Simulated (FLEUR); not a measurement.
# Collinear magnetic orders of NaFeO2 with FLEUR

Does NaFeO2 prefer parallel or opposed moments?

Main program and level: FLEUR MaX-R8.1; PBEsol with U = 5.4 eV, J = 0.9 eV on Fe d; all-electron FLAPW, Dirac cores, scalar-relativistic bands.

Most raw output is cut from this account.

## (1) The starting structure

Symmetry: R-3m, No. 166, trigonal system. The conventional cell has a = 3.018 Å, b = 3.018 Å, c = 16.011 Å, α = 90.00°, β = 90.00°, γ = 120.00°. Na has 6 O at 2.35 Å nearest. Nearest to Fe lie 6 O at 2.06 Å. Nearest to O lie 3 Fe at 2.06 Å and 3 Na at 2.35 Å. Farther neighbours and most contacts between anions are not listed.

Coordinates:

```cif
data_structure
_symmetry_space_group_name_H-M 'P 1'
_symmetry_Int_Tables_number 1
_cell_length_a 5.6143
_cell_length_b 5.6143
_cell_length_c 5.6143
_cell_angle_alpha 31.183
_cell_angle_beta 31.183
_cell_angle_gamma 31.183
_cell_volume 42.10
loop_
_atom_site_label
_atom_site_type_symbol
_atom_site_fract_x
_atom_site_fract_y
_atom_site_fract_z
_atom_site_occupancy
Na1 Na 0.00000 0.00000 0.00000 1
Fe2 Fe 0.50000 0.50000 0.50000 1
O3 O 0.76514 0.76514 0.76514 1
O4 O 0.23486 0.23486 0.23486 1
```

The cell comes from a database of computed structures and need not be the stable phase.

## (2) Start 1: ferro +

The parallel start is the test of whether parallel moments hold. The U counters the self-interaction that shrinks the moments of a localised shell.

inpgen writes inp.xml from crystal.txt; cutoffs, mixing, functional, smearing and local orbitals are then set in the file. The k list default-1 (kpts.xml, not shown) is a Γ-centred 8×8×8 mesh; where the ranks do not divide the number of points, some are split in two of half the weight.

Input file inp.xml:

```
<?xml version="1.0" encoding="UTF-8" standalone="no"?>
<fleurInput fleurInputVersion="0.39">
   <comment>
      NaFeO2
   </comment>
   <calculationSetup>
      <cutoffs Kmax="4.38" Gmax="13.1" GmaxXC="13.1" numbands="0"/>
      <scfLoop itmax="130" minDistance="0.0001" maxIterBroyd="15" imix="Anderson" alpha="0.05" precondParam="0.0" spinf="2.0" sdNocoIR="T"/>
      <coreElectrons ctail="T" frcor="F" kcrel="0" coretail_lmax="0"/>
      <xcFunctional name="PBEs" relativisticCorrections="F"/>
      <magnetism jspins="2"/>
      <soc l_soc="F" theta="0.0" phi="0.0" spav="F"/>
      <expertModes spex="0" secvar="F"/>
      <geometryOptimization l_f="F" forcealpha="1.0" forcemix="BFGS" epsdisp="0.00001" epsforce="0.00001"/>
      <ldaU l_linMix="F" mixParam="0.05" spinf="1.0"/>
   </calculationSetup>
   <cell>
      <bzIntegration valenceElectrons="37.0" mode="hist" fermiSmearingEnergy="0.00183747">
         <kPointListSelection listName="default-1"/>
         <xi:include xmlns:xi="http://www.w3.org/2001/XInclude" href="kpts.xml"> </xi:include>
      </bzIntegration>
      <xi:include xmlns:xi="http://www.w3.org/2001/XInclude" href="sym.xml"> </xi:include>
      <bulkLattice scale="1.0">
         <bravaisMatrix>
            <row-1>    2.8516023809385609     1.6463734022510983    10.0855717271345586</row-1>
            <row-2>   -2.8516023809385609     1.6463734022510983    10.0855717271345586</row-2>
            <row-3>    0.0000000000000000    -3.2927468045021966    10.0855717271345586</row-3>
         </bravaisMatrix>
      </bulkLattice>
   </cell>
   <atomSpecies>
      <species name="Sodium (Na)" element="Na" atomicNumber="11">
         <mtSphere radius="2.8" gridPoints="925" logIncrement="0.012"/>
         <atomicCutoffs lmax="10" lnonsphr="8"/>
         <electronConfig flipSpins="F">
            <coreConfig>(1s1/2)</coreConfig>
            <valenceConfig>(2s1/2) (2p1/2) (2p3/2) (3s1/2)</valenceConfig>
            <stateOccupation state="(3s1/2)" spinUp="0.500000" spinDown="0.500000"/>
         </electronConfig>
         <energyParameters s="3" p="3" d="3" f="4"/>
         <lo type="SCLO" l="0" n="2" eDeriv="0"/>
         <lo type="SCLO" l="1" n="2" eDeriv="0"/>
      </species>
      <species name="Iron (Fe) 4.000" element="Fe" atomicNumber="26">
         <mtSphere radius="2.42" gridPoints="801" logIncrement="0.015"/>
         <atomicCutoffs lmax="10" lnonsphr="8"/>
         <electronConfig flipSpins="F">
            <coreConfig>(1s1/2) (2s1/2) (2p1/2) (2p3/2)</coreConfig>
            <valenceConfig>(3s1/2) (3p1/2) (3p3/2) (4s1/2) (3d3/2) (3d5/2)</valenceConfig>
            <stateOccupation state="(3d3/2)" spinUp="2.0" spinDown="0.4"/>
            <stateOccupation state="(3d5/2)" spinUp="3.0" spinDown="0.6"/>
         </electronConfig>
         <energyParameters s="4" p="4" d="3" f="4"/>
         <ldaU l="2" U="5.4" J="0.9" l_amf="F"/>
         <lo type="SCLO" l="0" n="3" eDeriv="0"/>
         <lo type="SCLO" l="1" n="3" eDeriv="0"/>
      </species>
      <species name="Oxygen (O)" element="O" atomicNumber="8">
         <mtSphere radius="1.37" gridPoints="453" logIncrement="0.023"/>
         <atomicCutoffs lmax="6" lnonsphr="4"/>
         <electronConfig flipSpins="F">
            <coreConfig>(1s1/2)</coreConfig>
            <valenceConfig>(2s1/2) (2p1/2) (2p3/2)</valenceConfig>
            <stateOccupation state="(2p1/2)" spinUp="0.666667" spinDown="0.666667"/>
            <stateOccupation state="(2p3/2)" spinUp="1.333333" spinDown="1.333333"/>
         </electronConfig>
         <energyParameters s="2" p="2" d="3" f="4"/>
      </species>
   </atomSpecies>
   <atomGroups>
      <atomGroup species="Sodium (Na)">
         <relPos label="                   1">.0000000000 .0000000000 .0000000000</relPos>
         <force calculate="T" relaxXYZ="TTT"/>
      </atomGroup>
      <atomGroup species="Iron (Fe) 4.000">
         <relPos label="                   2">1.000/2.000 1.000/2.000 1.000/2.000</relPos>
         <force calculate="T" relaxXYZ="TTT"/>
      </atomGroup>
      <atomGroup species="Oxygen (O)">
         <relPos label="                   3">-.2348611600 -.2348611600 -.2348611600</relPos>
         <relPos label="                   4">.2348611600 .2348611600 .2348611600</relPos>
         <force calculate="T" relaxXYZ="TTT"/>
      </atomGroup>
   </atomGroups>
   <output dos="F" band="F" slice="F">
      <bandDOS minEnergy="-.5*Htr" maxEnergy="0.5*Htr" sigma="0.015" storeEVData="T"/>
      <plotting iplot="0" polar="F">
         <plot TwoD="T" vec1="  1.0  0.0  0.0" vec2="  0.0  1.0  0.0" vec3="  0.0  0.0  1.0" zero="  0.0  0.0  0.0" file="plot"/>
      </plotting>
      <moessbauerParams electricFieldGradient="F" isomerShift="F" coreHyperfine="F" valenceHyperfine="F"/>
   </output>
</fleurInput>
```

Input file crystal.txt:

```
NaFeO2
&input film=F cartesian=F /
1.50900299457  0.87122328512  5.33705471700
-1.50900299457  0.87122328512  5.33705471700
0.00000000000  -1.74244657024  5.33705471700
1.8897261246
1.0 1.0 1.0

4
11 0.00000000000  0.00000000000  0.00000000000
26 0.50000000000  0.50000000000  0.50000000000 : 4.000
8 0.76513884000  0.76513884000  0.76513884000
8 0.23486116000  0.23486116000  0.23486116000

&kpt div1=8 div2=8 div3=8 gamma=T /
```

Run with:

```
> OMP_NUM_THREADS=1 inpgen -f crystal.txt > inpgen.log  # inp.xml is then edited as shown
> OMP_NUM_THREADS=1 mpirun -n 4 fleur_MPI > fleur.log
```

Run time: 40 s. Hardware: 4 MPI ranks of AMD EPYC 9R45, shared host; peak memory 0.35 GiB.

Spin moment in the muffin-tin sphere by atom:

```tsv
atom	spin moment in the muffin-tin sphere (μB)
Na1	0.04
Fe2	4.26
O3	0.27
O4	0.27
```

This step gave:

```
free energy                                                       : -43094.5131 eV
program's band gap on this mesh (in a metal only a level spacing) : 1.629 eV
magnetization                                                     : 5 μB
final state                                                       : ferromagnetic
```

After 23 cycles the largest moment stands at 4.26 μB.

## (3) Order 2, typed as antiferro q=(1/2,1/2,1/2) +-

Another pattern of signs weighs the neighbour shells otherwise.

This order needs a doubled cell of 8 atoms. The mesh is halved along the doubled vector, so that both cells sample the same points. The k list default-1 (kpts.xml, not shown) is a Γ-centred 4×8×8 mesh.

Edit inp.xml of step 2 so:

```diff
@@ -17,3 +17,3 @@
    <cell>
-      <bzIntegration valenceElectrons="37.0" mode="hist" fermiSmearingEnergy="0.00183747">
+      <bzIntegration valenceElectrons="74.0" mode="hist" fermiSmearingEnergy="0.00183747">
          <kPointListSelection listName="default-1"/>
@@ -24,5 +24,5 @@
          <bravaisMatrix>
-            <row-1>    2.8516023809385609     1.6463734022510983    10.0855717271345586</row-1>
-            <row-2>   -2.8516023809385609     1.6463734022510983    10.0855717271345586</row-2>
-            <row-3>    0.0000000000000000    -3.2927468045021966    10.0855717271345586</row-3>
+            <row-1>    5.7032047619149164     3.2927468044644024    20.1711434542502204</row-1>
+            <row-2>    0.0000000000566918     3.2927468044644024    20.1711434542691173</row-2>
+            <row-3>    2.8516023809763555    -1.6463734022888930    20.1711434542502204</row-3>
          </bravaisMatrix>
@@ -57,2 +57,16 @@
       </species>
+      <species name="Iron (Fe) -4.000" element="Fe" atomicNumber="26">
+         <mtSphere radius="2.42" gridPoints="801" logIncrement="0.015"/>
+         <atomicCutoffs lmax="10" lnonsphr="8"/>
+         <electronConfig flipSpins="F">
+            <coreConfig>(1s1/2) (2s1/2) (2p1/2) (2p3/2)</coreConfig>
+            <valenceConfig>(3s1/2) (3p1/2) (3p3/2) (4s1/2) (3d3/2) (3d5/2)</valenceConfig>
+            <stateOccupation state="(3d3/2)" spinUp="0.4" spinDown="2.0"/>
+            <stateOccupation state="(3d5/2)" spinUp="0.6" spinDown="3.0"/>
+         </electronConfig>
+         <energyParameters s="4" p="4" d="3" f="4"/>
+         <ldaU l="2" U="5.4" J="0.9" l_amf="F"/>
+         <lo type="SCLO" l="0" n="3" eDeriv="0"/>
+         <lo type="SCLO" l="1" n="3" eDeriv="0"/>
+      </species>
       <species name="Oxygen (O)" element="O" atomicNumber="8">
@@ -71,3 +85,4 @@
       <atomGroup species="Sodium (Na)">
-         <relPos label="                   1">.0000000000 .0000000000 .0000000000</relPos>
+         <relPos label="                   1">-1.000/4.000 .0000000000 .0000000000</relPos>
+         <relPos label="                   2">1.000/4.000 .0000000000 .0000000000</relPos>
          <force calculate="T" relaxXYZ="TTT"/>
@@ -75,3 +90,7 @@
       <atomGroup species="Iron (Fe) 4.000">
-         <relPos label="                   2">1.000/2.000 1.000/2.000 1.000/2.000</relPos>
+         <relPos label="                   3">1.000/2.000 1.000/2.000 1.000/2.000</relPos>
+         <force calculate="T" relaxXYZ="TTT"/>
+      </atomGroup>
+      <atomGroup species="Iron (Fe) -4.000">
+         <relPos label="                   4">.0000000000 1.000/2.000 1.000/2.000</relPos>
          <force calculate="T" relaxXYZ="TTT"/>
@@ -79,4 +98,9 @@
       <atomGroup species="Oxygen (O)">
-         <relPos label="                   3">-.2348611600 -.2348611600 -.2348611600</relPos>
-         <relPos label="                   4">.2348611600 .2348611600 .2348611600</relPos>
+         <relPos label="                   5">.3674305800 -.2348611600 -.2348611600</relPos>
+         <relPos label="                   7">-.3674305800 .2348611600 .2348611600</relPos>
+         <force calculate="T" relaxXYZ="TTT"/>
+      </atomGroup>
+      <atomGroup species="Oxygen (O)">
+         <relPos label="                   6">-.1325694200 -.2348611600 -.2348611600</relPos>
+         <relPos label="                   8">.1325694200 .2348611600 .2348611600</relPos>
          <force calculate="T" relaxXYZ="TTT"/>
```

Input file crystal.txt:

```
NaFeO2
&input film=F cartesian=F /
3.01800598916  1.74244657022  10.67410943399
0.00000000003  1.74244657022  10.67410943400
1.50900299459  -0.87122328514  10.67410943399
1.8897261246
1.0 1.0 1.0

8
11 0.00000000000  0.00000000000  0.00000000000
11 0.50000000000  0.00000000000  0.00000000000
26 0.75000000000  0.50000000000  0.50000000000 : 4.000
26 0.25000000000  0.50000000000  0.50000000000 : -4.000
8 0.61743058000  0.76513884000  0.76513884000
8 0.11743058000  0.76513884000  0.76513884000
8 0.88256942000  0.23486116000  0.23486116000
8 0.38256942000  0.23486116000  0.23486116000

&kpt div1=4 div2=8 div3=8 gamma=T /
```

Elapsed: 5.7 min, on 4 MPI ranks; peak memory 1.1 GiB.

Spin moment in the muffin-tin sphere by atom:

```tsv
atom	spin moment in the muffin-tin sphere (μB)
Na1	0.00
Na2	0.00
Fe3	4.26
Fe4	-4.26
O5	-0.27
O6	0.27
O7	-0.27
O8	0.27
```

Read from the output:

```yaml
free_energy: -86189.0299 eV
program_s_band_gap_on_this_mesh_in_a_metal_only_a_level_spacing: 1.722 eV
magnetization: 0 μB
final_state: antiferromagnetic
```

It lies 1.85 meV a seeded atom under the first start, and its largest moment is 4.26 μB against 4.26 μB.

## (4) Order 3, typed as antiferro q=(0,1/2,1/2) +-

This order needs a doubled cell of 8 atoms. The mesh is halved along the doubled vector, so that both cells sample the same points. The k list default-1 (kpts.xml, not shown) is a Γ-centred 8×4×8 mesh.

Edit inp.xml of step 3 so:

```diff
@@ -24,5 +24,5 @@
          <bravaisMatrix>
-            <row-1>    5.7032047619149164     3.2927468044644024    20.1711434542502204</row-1>
-            <row-2>    0.0000000000566918     3.2927468044644024    20.1711434542691173</row-2>
-            <row-3>    2.8516023809763555    -1.6463734022888930    20.1711434542502204</row-3>
+            <row-1>    2.8516023809385609     1.6463734022699956    10.0855717271345586</row-1>
+            <row-2>   -5.7032047618960195     3.2927468044455050    20.1711434542502204</row-2>
+            <row-3>   -2.8516023810141502    -1.6463734022699956    20.1711434542691173</row-3>
          </bravaisMatrix>
@@ -85,4 +85,7 @@
       <atomGroup species="Sodium (Na)">
-         <relPos label="                   1">-1.000/4.000 .0000000000 .0000000000</relPos>
-         <relPos label="                   2">1.000/4.000 .0000000000 .0000000000</relPos>
+         <relPos label="                   1">.0000000000 .0000000000 .0000000000</relPos>
+         <force calculate="T" relaxXYZ="TTT"/>
+      </atomGroup>
+      <atomGroup species="Sodium (Na)">
+         <relPos label="                   2">.0000000000 1.000/2.000 .0000000000</relPos>
          <force calculate="T" relaxXYZ="TTT"/>
@@ -90,3 +93,3 @@
       <atomGroup species="Iron (Fe) 4.000">
-         <relPos label="                   3">1.000/2.000 1.000/2.000 1.000/2.000</relPos>
+         <relPos label="                   3">1.000/2.000 .0000000000 1.000/2.000</relPos>
          <force calculate="T" relaxXYZ="TTT"/>
@@ -94,3 +97,3 @@
       <atomGroup species="Iron (Fe) -4.000">
-         <relPos label="                   4">.0000000000 1.000/2.000 1.000/2.000</relPos>
+         <relPos label="                   4">1.000/2.000 1.000/2.000 1.000/2.000</relPos>
          <force calculate="T" relaxXYZ="TTT"/>
@@ -98,4 +101,4 @@
       <atomGroup species="Oxygen (O)">
-         <relPos label="                   5">.3674305800 -.2348611600 -.2348611600</relPos>
-         <relPos label="                   7">-.3674305800 .2348611600 .2348611600</relPos>
+         <relPos label="                   5">-.2348611600 .0000000000 -.2348611600</relPos>
+         <relPos label="                   7">.2348611600 .0000000000 .2348611600</relPos>
          <force calculate="T" relaxXYZ="TTT"/>
@@ -103,4 +106,4 @@
       <atomGroup species="Oxygen (O)">
-         <relPos label="                   6">-.1325694200 -.2348611600 -.2348611600</relPos>
-         <relPos label="                   8">.1325694200 .2348611600 .2348611600</relPos>
+         <relPos label="                   6">-.2348611600 1.000/2.000 -.2348611600</relPos>
+         <relPos label="                   8">.2348611600 1.000/2.000 .2348611600</relPos>
          <force calculate="T" relaxXYZ="TTT"/>
```

Input file crystal.txt:

```
NaFeO2
&input film=F cartesian=F /
1.50900299457  0.87122328513  5.33705471700
-3.01800598915  1.74244657021  10.67410943399
-1.50900299461  -0.87122328513  10.67410943400
1.8897261246
1.0 1.0 1.0

8
11 0.00000000000  0.00000000000  0.00000000000
11 0.00000000000  0.50000000000  0.00000000000
26 0.50000000000  0.00000000000  0.50000000000 : 4.000
26 0.50000000000  0.50000000000  0.50000000000 : -4.000
8 0.76513884000  0.00000000000  0.76513884000
8 0.76513884000  0.50000000000  0.76513884000
8 0.23486116000  0.00000000000  0.23486116000
8 0.23486116000  0.50000000000  0.23486116000

&kpt div1=8 div2=4 div3=8 gamma=T /
```

It took 6.6 min on 4 MPI ranks; peak memory 1 GiB; 27 min of CPU time.

Spin moment in the muffin-tin sphere by atom:

```tsv
atom	spin moment in the muffin-tin sphere (μB)
Na1	0.03
Na2	-0.03
Fe3	4.23
Fe4	-4.23
O5	-0.09
O6	0.09
O7	-0.09
O8	0.09
```

Numbers from this step:

| Quantity | Value |
| --- | --- |
| free energy | -86189.0351 eV |
| program's band gap on this mesh (in a metal only a level spacing) | 1.949 eV |
| magnetization | 0 μB |
| final state | antiferromagnetic |

It lies 4.45 meV a seeded atom under the first start, and its largest moment is 4.23 μB against 4.26 μB.

## (5) The states side by side

Free energies are divided by the number of seeded atoms, so that cells of unlike size compare. Wavevectors q in the names are fractions of the primitive cell's reciprocal vectors.

Orders:

```tsv
start	final state	typed order kept	energy over the lowest (meV a seeded atom)	largest sphere moment (μB)	net moment (μB a primitive cell)	mesh matched	CPU time (s)
ferro +	ferromagnetic	yes	4.453	4.257	5	yes	159.7
antiferro q=(1/2,1/2,1/2) +-	antiferromagnetic	yes	2.605	4.256	0	yes	1374
antiferro q=(0,1/2,1/2) +-	antiferromagnetic	yes	0	4.226	0	yes	1595
```

## (6) Results

| Quantity | Value |
| --- | --- |
| lowest state found | antiferromagnetic (typed antiferro q=(0,1/2,1/2) +-) |
| largest site spin moment | 4.23 μB |
| next finished state | antiferromagnetic, 2.60 meV a seeded atom higher |

The lowest state found is antiferromagnetic, reached from the start antiferro q=(0,1/2,1/2) +-, with moments up to 4.23 μB. The two lowest states lie so close that the mesh, the functional or spin–orbit coupling could swap them. Only 3 starts were tried; other patterns of signs, canted and longer-period orders were not.

[Logs and program files are shortened in this print: banners, set-up blocks, solver, clock and traceback lines can be left out without a mark of their own.]

[Logs are printed without paths, hosts, clocks, repeated set-up lines and the standing remarks that a program may print on its own settings, such as how far it seeks lower states.]

[Hosts, paths, dates, database ids (printed as entryN), source tags and the programs' standing remarks are cut or masked in the printed files.]

[Where a cell is said to come from a database of computed structures, the database is the Materials Project.]
